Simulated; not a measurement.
# Relaxing MgF2(111) slab (96 atoms), part 2 of 2

Aim: bring MgF2(111) slab (96 atoms) to a nearby minimum of the energy and see what moves.

Kohn-Sham DFT, PBE, PAW (set soft_2), plane waves.

The cell: 32 Mg and 64 F. Only the Γ point is sampled, in a cell whose shortest periodic width is 11 Å.

So far. Step 3 (Relaxation): The relaxation changed the energy by -133 meV/atom, and atoms moved by 0.30 Å r.m.s., 0.71 Å at most.

## Step 4: Local order after relaxation

Bonds before and after, by the cutoffs listed below:

| pair | bonds before | bonds after | mean before (Å) | mean after (Å) | spread before (Å) | spread after (Å) |
| --- | --- | --- | --- | --- | --- | --- |
| F-Mg | 168 | 168 | 1.994 | 2.000 | 0.131 | 0.077 |

Normalised to the volume that the atoms fill. g(r), total and by pair (bins of 0.1 Å):

| r (Å) | total | F-F | F-Mg | Mg-Mg |
| --- | --- | --- | --- | --- |
| 1.65 | 0.00 | 0.00 | 0.00 | 0.00 |
| 1.75 | 0.07 | 0.00 | 0.16 | 0.00 |
| 1.85 | 1.23 | 0.00 | 2.77 | 0.00 |
| 1.95 | 3.61 | 0.00 | 8.11 | 0.00 |
| 2.05 | 3.60 | 0.00 | 8.11 | 0.00 |
| 2.15 | 1.04 | 0.00 | 2.33 | 0.00 |
| 2.25 | 0.00 | 0.00 | 0.00 | 0.00 |
| 2.35 | 0.00 | 0.00 | 0.00 | 0.00 |
| 2.45 | 0.04 | 0.08 | 0.00 | 0.00 |
| 2.55 | 0.59 | 1.32 | 0.00 | 0.00 |
| 2.65 | 0.48 | 1.08 | 0.00 | 0.00 |
| 2.75 | 2.07 | 4.27 | 0.13 | 1.06 |
| 2.85 | 2.83 | 6.31 | 0.06 | 0.00 |
| 2.95 | 1.28 | 2.82 | 0.06 | 0.00 |
| 3.05 | 0.36 | 0.38 | 0.00 | 1.75 |
| 3.15 | 0.64 | 1.03 | 0.00 | 1.65 |
| 3.25 | 0.60 | 0.87 | 0.33 | 0.57 |
| 3.35 | 0.70 | 1.27 | 0.18 | 0.54 |
| 3.45 | 1.12 | 0.26 | 1.66 | 2.41 |
| 3.55 | 1.38 | 0.08 | 2.01 | 4.03 |
| 3.65 | 1.21 | 0.19 | 1.31 | 4.91 |
| 3.75 | 0.85 | 0.00 | 1.23 | 2.74 |
| 3.85 | 0.56 | 0.45 | 0.55 | 1.09 |
| 3.95 | 0.66 | 0.84 | 0.65 | 0.00 |
| 4.05 | 0.99 | 0.96 | 1.27 | 0.00 |
| 4.15 | 1.28 | 0.35 | 2.52 | 0.00 |
| 4.25 | 0.61 | 0.06 | 1.32 | 0.00 |
| 4.35 | 0.14 | 0.05 | 0.27 | 0.00 |
| 4.45 | 0.57 | 0.43 | 0.75 | 0.41 |
| 4.55 | 1.50 | 1.64 | 1.23 | 1.97 |
| 4.65 | 1.39 | 0.99 | 1.88 | 1.04 |
| 4.75 | 1.28 | 0.79 | 1.85 | 0.91 |
| 4.85 | 1.10 | 1.28 | 1.14 | 0.26 |
| 4.95 | 1.16 | 2.05 | 0.56 | 0.00 |
| 5.05 | 0.90 | 1.54 | 0.32 | 0.64 |
| 5.15 | 0.62 | 1.30 | 0.10 | 0.00 |
| 5.25 | 0.66 | 1.00 | 0.35 | 0.51 |
| 5.35 | 0.50 | 0.84 | 0.21 | 0.28 |
| 5.45 | 0.84 | 0.67 | 1.09 | 0.48 |
| 5.55 | 1.98 | 2.13 | 1.16 | 4.63 |
| 5.65 | 0.69 | 0.32 | 0.62 | 2.42 |
| 5.75 | 0.87 | 0.81 | 0.66 | 1.92 |
| 5.85 | 1.24 | 1.47 | 1.22 | 0.41 |
| 5.95 | 0.66 | 0.26 | 1.06 | 0.63 |

Bonds by pair of elements; cutoffs follow the first minimum of g(r), held within bounds set by covalent radii, and pairs that aren't listed don't count as bonded:

```csv
pair A-B,cutoff (Å),bonds,mean length (Å),spread (Å),shortest (Å),B about A,A about B
F-Mg,2.52,168,2,0.077,1.77,2.62,5.25
```

How many atoms have how many bonded neighbours:

| element | mean | 1 | 2 | 3 | 4 | 5 | 6 |
| --- | --- | --- | --- | --- | --- | --- | --- |
| F | 2.62 | 4 | 16 | 44 | 0 | 0 | 0 |
| Mg | 5.25 | 0 | 0 | 4 | 4 | 4 | 20 |

Bond angles, per cent of each kind in bins of 5°:

```
angle (°)  F-Mg-F  Mg-F-Mg
    70–75     1.3      0.0
    75–80     5.9      0.0
    80–85     6.9      0.0
    85–90    25.8      2.7
    90–95    21.5      3.4
   95–100    10.4      8.1
  100–105     5.3     14.9
  105–110     1.6      3.4
  110–115     0.8      0.0
  115–120     1.3      0.0
  120–125     0.0     13.5
  125–130     0.0     24.3
  130–135     0.0     20.3
  135–140     0.0      6.8
  140–145     0.0      0.0
  145–150     0.0      2.7
  150–155     1.6      0.0
  155–160     1.6      0.0
  160–165     0.0      0.0
  165–170     2.1      0.0
  170–175     3.7      0.0
  175–180    10.1      0.0
```

Bond angles (no mean is given where the spread exceeds 20°):

| angle | count | mean (°) | spread (°) |
| --- | --- | --- | --- |
| F-Mg-F | 376 | - | - |
| Mg-F-Mg | 148 | 120 | 15.2 |

Bond length by coordination (bonds to H left out):

```
element  coordination  atoms  mean bond length (Å)
      F             1      4                  1.97
      F             2     16                  1.93
      F             3     44                  2.02
     Mg             3      4                  1.98
     Mg             4      4                  1.90
     Mg             5      4                  2.02
     Mg             6     20                  2.01
```

First main peaks of g(r), for some of the pairs, lie near 2.84 Å (F-F) and 1.99 Å (F-Mg). By these cutoffs 69 % of F atoms have 3 and 62 % of Mg atoms have 6 bonded neighbours. Bonds at F atoms with 1 neighbour average 1.97 Å, against 2.02 Å at those with 3.

## Step 5: Single point at the relaxed geometry

One more single point at the end of the walk gives the fuller output and checks the residual forces.

File input.yaml:

```yaml
crystal:
  lattice:
    - [11.08248, 0.0, 0.0]
    - [3.36196, 10.56023, 0.0]
    - [0.0, 0.0, 20.68867]
  atoms:
    - { symbol: Mg, position: [0.02301, 0.03177, 0.3367] }
    - { symbol: Mg, position: [0.20243, 0.21656, 0.3856] }
    - { symbol: F, position: [0.21151, 0.21584, 0.29098] }
    - { symbol: F, position: [0.32677, 0.32619, 0.37844] }
    [... 86 atom lines left out ...]
    - { symbol: Mg, position: [0.65231, 0.65513, 0.66893] }
    - { symbol: Mg, position: [0.89736, 0.89801, 0.71796] }
    - { symbol: F, position: [0.86901, 0.86884, 0.62486] }
    - { symbol: F, position: [0.9986, 0.99986, 0.69696] }
    - { symbol: F, position: [0.74678, 0.52982, 0.73089] }
    - { symbol: F, position: [0.52349, 0.74404, 0.73062] }
kpoints:
  mp_grid: { grid: [1, 1, 1] }
hamiltonian:
  xc: pbe
scf:
  occupations: { method: gaussian, width: 0.025 }
output:
  forces: true
  populations: true
  dos:
    method: { smearing: { sigma: 0.08 } }
    de: 0.1
    projected: { site_lists: { F: [F], Mg: [Mg] } }
  eigenvalues: true
  write_density: true
  write_potential: true
  volumetric_format: npy
  elf: true
```

Launch:

```bash
$ dft run input.yaml --threads 4 --pin off --max-ram 8192MiB --backend cpu --events-out ev --progress --plain --runs-dir out
```

Numbers of over 12 decimals in the logs are rounded to 6 here.

Output:

```text
[...]
Crystal: 96 atoms, lattice volume = 2421.268 Å³
Basis set: ecut = 420 eV, 47409 PW (Γ), exchange–correlation on 150×150×288 points (8 copies of the dense FFT grid, shifted against one another)
Bands: 480, of which v1, the nominal top of the filled ones, is band 384 counted from 1 (383 counted from 0)
Symmetry: 1 space group operations
[...]
k-points: 1
[...]
SCF iter   1: F=—  HF=-113433.927917 eV  |F-HF|=—  |Δ(HF+E_count)|=         —  Δρ=1.30e-3  dr2=5.84e-2  ethr=1.77e-3  ⟨swp⟩=6.0  Hψ=1938  notcnv=0  defer=32
[...]
SCF iter   8: F=-113433.988405 eV  HF=-113433.988405 eV  |F-HF|=2.48e-8  |Δ(HF+E_count)|=   1.66e-7  Δρ=2.54e-6  dr2=9.44e-8  ethr=1.30e-11  ⟨swp⟩=23.0  Hψ=4563  notcnv=0
SCF 1 converged in 8 iterations: F = -113433.988405 eV  dr2 = 9.44e-8
[...]
WARN: The output density's exchange-correlation potential varies sharply where the density is thin. Do not read a vacuum level from v_tot or v_xc, or from such a field of the output density. On a cell that repeats whose density bears no net charge and no dipole along the vacuum's axis use v_es (v_loc + v_h of the components); [...]
SCF converged after 8 iterations
Free energy (F): -113433.988405 eV
[...]
Internal energy: -113433.988405 eV  (E = F + TS)
E sigma→0 (E₀):  -113433.988405 eV
Fermi energy:    -0.321269 eV
[...]
--- Forces (eV/Å), atoms counted from 1 ---
  atom   1  Mg    -0.41503610    -0.53725032     0.92020604
  atom   2  Mg     2.49680554    -0.01070673    -0.90284823
  atom   3  F     -0.48555220    -0.36827354     0.13426323
  atom   4  F     -0.59894272    -0.47264647     0.13833800
  atom   5  F     -1.04471120     2.04504206    -0.14701416
  atom   6  F      1.09016772    -0.57814935    -0.33632701
  atom   7  Mg     0.00045420     0.00013561     0.00387841
  atom   8  Mg     0.00105091     0.00123356     0.00378563
  atom   9  F     -0.47026279    -0.65675001    -0.11104926
  atom  10  F      0.00099062     0.00119916    -0.00337689
  atom  11  F      0.00203880    -0.00027831    -0.00055721
  atom  12  F      0.00154325     0.00206427    -0.00051777
  atom  13  Mg     0.00211849    -0.00023305     0.00904762
  atom  14  Mg    -0.00095873     0.00021595     0.00710518
[...]
atom  95  F      0.00419570     0.00163023     0.00192816
  atom  96  F      0.00531936     0.00143584     0.00066973
  max |Σ_I F_I| component: 4.38e-4 eV/Å
--- Band table (eV) ---
[...]
--- Löwdin populations: 96 sites ---
  site symbol       q [e]
     0     Mg      8.2784
     1     Mg      8.3398
     2      F      7.7987
[...]
95      F      7.7937
  spilling = 0.004526 (of n_electrons = 768.000000)
```

Run time: 41 s. Hardware: 4 threads of Arm Neoverse V2, shared host; peak memory 3.1 GiB.

The program notes that the exchange-correlation potential is rough where the density is thin.

The run gave:

```
free energy                                      : -113433.9884 eV
free energy per atom                             : -1181.6040 eV/atom
SCF cycles                                       : 8
r.m.s. force component                           : 0.5226 eV/Å
longest force                                    : 3.449 eV/Å
Fermi energy                                     : -0.3213 eV
gap (highest filled to lowest empty level) : 2.353 eV
potential in mid-vacuum, over the Fermi level    : 5.066 eV
potential 4.5 Å over the upper face              : 5.08 eV
potential 4.5 Å under the lower face             : 5.052 eV
spilling of the projection                       : 0.004526
```

Neighbours are counted within 2.52 Å (F-Mg), the cutoffs taken from the relaxation.

Length of the force by element and coordination:

```csv
element,coordination,atoms,mean length of the force (eV/Å),spread,least,most
F,all,64,0.353,0.654,5.0e-4,3.45
F,1,4,0.906,0.170,0.624,1.06
F,2,16,0.173,0.296,0.0031,0.775
F,3,44,0.368,0.741,5.0e-4,3.45
Mg,all,32,0.555,1.02,0.0023,3.37
Mg,3,4,1.66,0.529,1.14,2.52
Mg,4,4,0.0058,8.0e-4,0.0044,0.0067
Mg,5,4,0.0087,0.001,0.0076,0.0101
Mg,6,20,0.553,1.12,0.0023,3.37
```

Löwdin charges by element and coordination (they lack the spilled electrons, 0.036 e an atom on average):

| element | coordination | atoms | mean charge (e) | spread | least | most |
| --- | --- | --- | --- | --- | --- | --- |
| F | all | 64 | -0.783 | 0.0077 | -0.800 | -0.767 |
| F | 1 | 4 | -0.798 | 0.0013 | -0.800 | -0.796 |
| F | 2 | 16 | -0.792 | 0.0026 | -0.794 | -0.788 |
| F | 3 | 44 | -0.778 | 0.003 | -0.782 | -0.767 |
| Mg | all | 32 | 1.67 | 0.0255 | 1.65 | 1.73 |
| Mg | 3 | 4 | 1.72 | 0.006 | 1.71 | 1.73 |
| Mg | 4 | 4 | 1.71 | 1.0e-4 | 1.71 | 1.71 |
| Mg | 5 | 4 | 1.68 | 6.0e-4 | 1.68 | 1.68 |
| Mg | 6 | 20 | 1.66 | 0.0034 | 1.65 | 1.66 |

States in the cell by windows of 1 eV, zero at the Fermi level; the larger projections on atomic orbitals stand beside the total:

```
from (eV)  to (eV)  total    F p  Mg s
      -18       -8    0.0    0.0   0.0
       -8       -7    6.5    5.9   0.5
       -7       -6   50.3   47.1   2.4
       -6       -5   89.7   86.7   1.7
       -5       -4  110.9  109.3   0.5
       -4       -3   81.1   80.3   0.2
       -3       -2   26.4   26.0   0.1
       -2       -1   19.2   18.8   0.2
       -1        1    0.0    0.0   0.0
        1        2    4.3    0.3   3.2
        2        3    3.7    0.3   2.7
        3        4    2.0    0.1   1.4
        4        5   13.8    0.6   6.3
```

The curve was stored every 0.10 eV, coarse against its broadening of 0.08 eV, so these counts are rough.

Between -26 and -18 eV lie 128 more states.

The stored curve holds about 512 of the 768 electrons; the rest, give or take the few that broadening carries across the Fermi level, lie in deeper levels below its range.

The levels nearest the highest filled one (over half full), pooled over k-points and spins:

```csv
level less the highest filled one (eV),occupation
-0.542,2
-0.451,2
-0.288,2
-0.227,2
-0.196,2
0,2
2.35,0
2.92,0
3.19,0
3.35,0
4.29,0
5.39,0
```

Planar average of the electrostatic potential energy along the normal, with the Fermi level as zero, after a running mean with a triangular window 4 Å wide at its base:

```csv
height (Å),potential energy (eV)
0.0,5.07
0.6,5.06
1.1,5.06
1.7,5.05
2.3,5.04
2.9,5.03
3.6,4.98
4.2,4.75
4.7,4.22
5.3,3.32
5.9,1.94
6.5,0.18
7.0,-1.44
7.6,-2.65
8.2,-3.12
8.8,-3.12
9.3,-3.08
9.9,-3.10
10.6,-3.25
11.2,-3.27
11.8,-3.28
12.4,-3.22
12.9,-3.02
13.5,-2.67
14.1,-2.12
14.7,-1.17
15.2,0.17
15.8,1.89
16.4,3.46
17.0,4.54
17.7,5.05
18.2,5.09
18.8,5.09
19.4,5.08
20.0,5.08
20.5,5.07
```

Valence density in the ca plane at fractional y = 0.735, with atoms of Mg and F within 0.2 Å of it. It is the smooth field of the valence electrons, not physical close to the nuclei.

Ten steps, logarithmic in the rise over the least value, from '0' (0 e/Å³) to '9' (17 e/Å³), each cell a mean:
```
00000000000000000000000000258852000000013443
00000000000000000000000000258852000000000110
00000000000000000000111100134431000000000000
00000000000000000000122100001112311000000000
00000000000000012211111100011125631100000000
00000000000000247642133101244323421110000000
00000000000000369853599612577521011110000000
00000000000000247642599612477520012211000000
00000000000000012211144201244210012221110100
00000000000000000000001000011000001111112442
00000000000000000000000000001100000000025785
00000000000000000000000000124421000000025886
00000000000000000000000000258752000000013553
00000000000000000000000000268852000000001111
00000000000000000000111000135431000000000000
00000000000000000000121100011112311000000000
00000000000000012110111000011125531100000000
00000000000000246531123101233223421110000000
00000000000001379852389622577521011110000000
00000000000000257642489722577520012211000000
00000000000000123311145311344210012221111110
00000000000000000000000000011000001111113442
00000000000000000000000000011100000000025785
00000000000000000000000000134421000000025886
```
Columns run along c (16.0 Å, from fractional 0.00 to 0.77 of the cell), rows up along a (11.1 Å). Atoms in or near the plane, at fractional coordinates: Mg at (0.39, 0.20), F at (0.29, 0.21), F at (0.50, 0.44), F at (0.73, 0.03), Mg at (0.38, 0.70), F at (0.29, 0.72), F at (0.50, 0.95), F at (0.73, 0.52).

Electrostatic potential energy in the ca plane at fractional y = 0.735, with atoms of Mg and F within 0.2 Å of it. With pseudopotentials it is smooth inside the atoms' cores, unlike the true potential.

Values in eV, 13 rows by 16 columns, each cell a mean:
```
  5   5   5   5   4 -26 -13   4   4   4  -2   5   5   5   5   5
  6   6   6   5   5  -2  -6  -3   4   4   4   4   5   5   5   5
  6   0   4  -1   3   3 -17 -16   3   3   3   4   5   5   5   5
  3 -35 -12 -33  -4 -27  -5  -2   2   0   2   5   5   5   5   5
  6  -2  -4 -22  -2 -10   3   3  -2  -7   2   5   5   5   5   5
  5   5   3   1   3   2   3   4   1  -3 -21   3   5   5   5   5
  4   4   4   4   3 -14  -5   5   4   2 -23   2   5   5   5   5
  5   5   5   5   4 -18 -10   2   4   4   4   4   5   5   5   5
  6   6   5   3   4   3 -11 -11   3   4   3   4   4   5   5   5
  5 -16   0 -16  -1  -8 -12 -10   2   2   3   4   5   5   5   5
  3 -26  -7 -36  -9 -30  -1   2   0  -4   2   5   5   5   5   5
  6   6   2  -7   0   1   3   4  -1  -5  -4   5   5   5   5   5
  5   5   4   3   3  -1   2   5   3  -1 -34   0   5   5   5   5
```
Columns run along c (16.0 Å, from fractional 0.23 to 1.00 of the cell; values clipped at the 3rd and 97th percentile), rows up along a (11.1 Å). Atoms in or near the plane, at fractional coordinates: Mg at (0.39, 0.20), F at (0.29, 0.21), F at (0.50, 0.44), F at (0.73, 0.03), Mg at (0.38, 0.70), F at (0.29, 0.72), F at (0.50, 0.95), F at (0.73, 0.52).

Mean Löwdin charges: F -0.78, Mg +1.67 e (they miss 0.45 % of the electrons, so they add up to more than the cell's charge). The largest share in the top eV of filled states is F p (99 % of the projected weight), and in the lowest eV of empty states Mg s (86 % of the projected weight). The potential stands 6.26 eV above the highest filled level over the upper face and 6.23 eV under the lower one, a reading of the ionisation potential at this level on the run's k-points, but a rough one: there is no dipole correction, and the values are taken inside the vacuum, not at the faces.

Local excerpt of 8 atoms (numbers count through the whole input) about Mg1, which has 3 bonded neighbours where the commonest count for Mg is 6; x, y, z are measured from there.

```
atom      x      y      z  distance (Å)  bonds  Löwdin charge (e)     Fx     Fy  Fz (eV/Å)
 Mg1   0.00   0.00   0.00          0.00      3               1.72  -0.42  -0.54       0.92
  F9   1.05   0.88   1.29          1.89      3              -0.78  -0.47  -0.66      -0.11
 F54  -1.64   0.30   1.02          1.95      3              -0.78   0.66  -0.74      -0.01
 F29  -0.09  -1.73   0.98          1.99      3              -0.78  -0.82   1.41      -0.03
Mg79  -1.81  -1.38   2.20          3.17      6               1.66   0.00   0.00       0.00
 F51  -2.61   1.95  -0.82          3.36      1              -0.80  -0.73  -0.66      -0.18
 Mg2   2.61   1.95   1.01          3.41      6               1.66   2.50  -0.01      -0.90
 F27   1.11  -3.11  -1.02          3.46      1              -0.80  -0.64  -0.55       0.65
```

The column of bonds counts only the pairs F-Mg within 2.52 Å; other neighbours, such as metal atoms beside each other in a compound, aren't counted, and periodic images can show an atom twice.

## Step 6: Results

```yaml
energy_change_in_the_relaxation: -133.3 meV/atom
r_m_s_displacement: 0.304 Å
largest_displacement: 0.711 Å
free_energy_per_atom: -1181.6040 eV/atom
r_m_s_force_component: 0.5226 eV/Å
spacing_of_highest_filled_and_lowest_empty_level: 2.353 eV
potential_in_mid_vacuum_over_the_fermi_level: 5.066 eV
wall_time_of_the_3_dft_runs: 3.3 min
```

Relaxation lowers the energy by 133 meV/atom and moves atoms by 0.30 Å r.m.s.; the r.m.s. force component goes from 1.4 to 0.52 eV/Å, held atoms included, and the gap from 1.85 to 2.35 eV. By the final cutoffs no bond was broken or made. First to last step the energy falls by 12.799 eV; the largest move, 0.71 Å, is that of F72, with 1 other atom within 2 % of it. The F-Mg bonds go from 1.994 Å (spread 0.131) to 2.000 Å (spread 0.077). Counting bonds as in the table, 69 % of F atoms have 3 and 62 % of Mg atoms have 6 bonded neighbours. Between filled and empty levels lie 2.35 eV at Γ alone; the mesh holds the band edges only if they fold onto it, so the gap at this level can be narrower or closed, and states at the surface or the caps may set it. The potential stands 6.26 eV above the highest filled level over the upper face and 6.23 eV under the lower one, a reading of the ionisation potential at this level on the run's k-points, but a rough one: there is no dipole correction, and the values are taken inside the vacuum, not at the faces.

**Limits.** 28 atoms were held in place, and force statistics include the forces on them.

[Logs are printed without paths, hosts, clocks, repeated set-up lines and the standing remarks that a program may print on its own settings, such as how far it seeks lower states.]

[Hosts, paths, dates, database ids (printed as entryN), source tags and the programs' standing remarks are cut or masked in the printed files.]
